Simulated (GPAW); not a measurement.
Computed results, one entry a study.

## MoSe2 (P6_3/mmc): G0W0 with GPAW, start to end

Symmetry: P6_3/mmc, No. 194, hexagonal system. Conventional cell: a = 3.288 Å, b = 3.288 Å, c = 12.900 Å, α = 90.00°, β = 90.00°, γ = 120.00°. Mo has 6 Se at 2.49 Å nearest. Nearest to Se lie 3 Mo at 2.49 Å. Farther neighbours and most contacts between anions are not listed.

```yaml
method: DFT, PBE, plane waves, PAW (and 1 further level or step)
program: GPAW 26.7.0
settings_of_one_run: cutoff 450 eV, GPAW PAW setups 1.2.1 data release, 6×6×1 k-mesh, nbands 170
cost: 4 runs, 1.8 min in all on 8 MPI ranks of Intel Xeon 6975P-C (Granite Rapids), shared host (the runs of this entry)
notes: The database entry behind the starting cell has ideal inner coordinates that were not refined. The cell and positions come from the Crystallography Open Database and are kept as given unless a step says otherwise. Limits: no spin-orbit coupling. Bands and cutoff are finite, so the gap is not at the basis limit. The miss can reach some tenths of an eV and take either sign; the mesh is an error of its own. The 6×6×1 mesh is coarse for this cell, which bears on the long-range parts of exchange and screening.
pbe_gap: 0.87 eV, indirect
g0w0_gap_on_the_mesh: 1.42 eV
gw_settings: 6×6×1 mesh, 160 bands, screening to 70 eV, Godby-Needs plasmon pole
known_limits: not at the basis limit; no spin-orbit coupling; coarse k mesh
```

G0W0 moves the gap on the mesh from 0.87 eV to 1.42 eV (+0.55 eV), with Z of 0.78 and 0.78 at the edges. Only 2 of the mesh's irreducible points were corrected, so a valley elsewhere could overtake.

### GaN (P6_3mc): G0W0 with GPAW, start to end

It takes space group P6_3mc (No. 186, hexagonal). The conventional cell has a = 3.190 Å, b = 3.190 Å, c = 5.189 Å, α = 90.00°, β = 90.00°, γ = 120.00°. Ga has 4 N at 1.95 Å nearest. Nearest to N lie 4 Ga at 1.95 Å. Farther neighbours and most contacts between anions are not listed.

```xyz
4
Lattice="3.1900 0.0000 0.0000 -1.5950 2.7626 0.0000 0.0000 0.0000 5.1890" Properties=species:S:1:pos:R:3 pbc="T T T"
Ga    1.5950    0.9209    0.0000
Ga    0.0000    1.8417    2.5945
N     1.5950    0.9209    1.9459
N     0.0000    1.8417    4.5404
```

```yaml
method: DFT, PBE, plane waves, PAW (and 1 further level or step)
program: GPAW 26.7.0
settings_of_one_run: cutoff 600 eV, GPAW PAW setups 1.2.1 data release, 6×6×4 k-mesh, nbands 113
cost: 4 runs, 1.8 min in all on 8 MPI ranks of Intel Xeon 6975P-C (Granite Rapids), shared host (the runs of this entry)
notes: The database entry behind the starting cell has ideal inner coordinates that were not refined. The cell and positions come from the Crystallography Open Database and are kept as given unless a step says otherwise. Limits: no spin-orbit coupling. Bands and cutoff are finite, so the gap is not at the basis limit. The miss can reach some tenths of an eV and take either sign; the mesh is an error of its own.
pbe_gap: 1.97 eV, direct
g0w0_gap_on_the_mesh: 3.31 eV
gw_settings: 6×6×4 mesh, 103 bands, screening to 100 eV, Godby-Needs plasmon pole
known_limits: not at the basis limit; no spin-orbit coupling
```

G0W0 moves the gap on the mesh from 1.97 eV to 3.31 eV (+1.34 eV), with Z of 0.79 and 0.82 at the edges. Only 1 of the mesh's irreducible points was corrected, so a valley elsewhere could overtake.

[Paths, hosts, dates, memory and timing lines, banners, echoed tables and standing remarks are left out of the program output.]

[Logs are printed without paths, hosts, clocks, repeated set-up lines and the standing remarks that a program may print on its own settings, such as how far it seeks lower states.]

[Runs of the session that timed out or met a known fault of the program may be left out.]

[Hosts, paths, dates, database ids (printed as entryN), source tags and the programs' standing remarks are cut or masked in the printed files.]
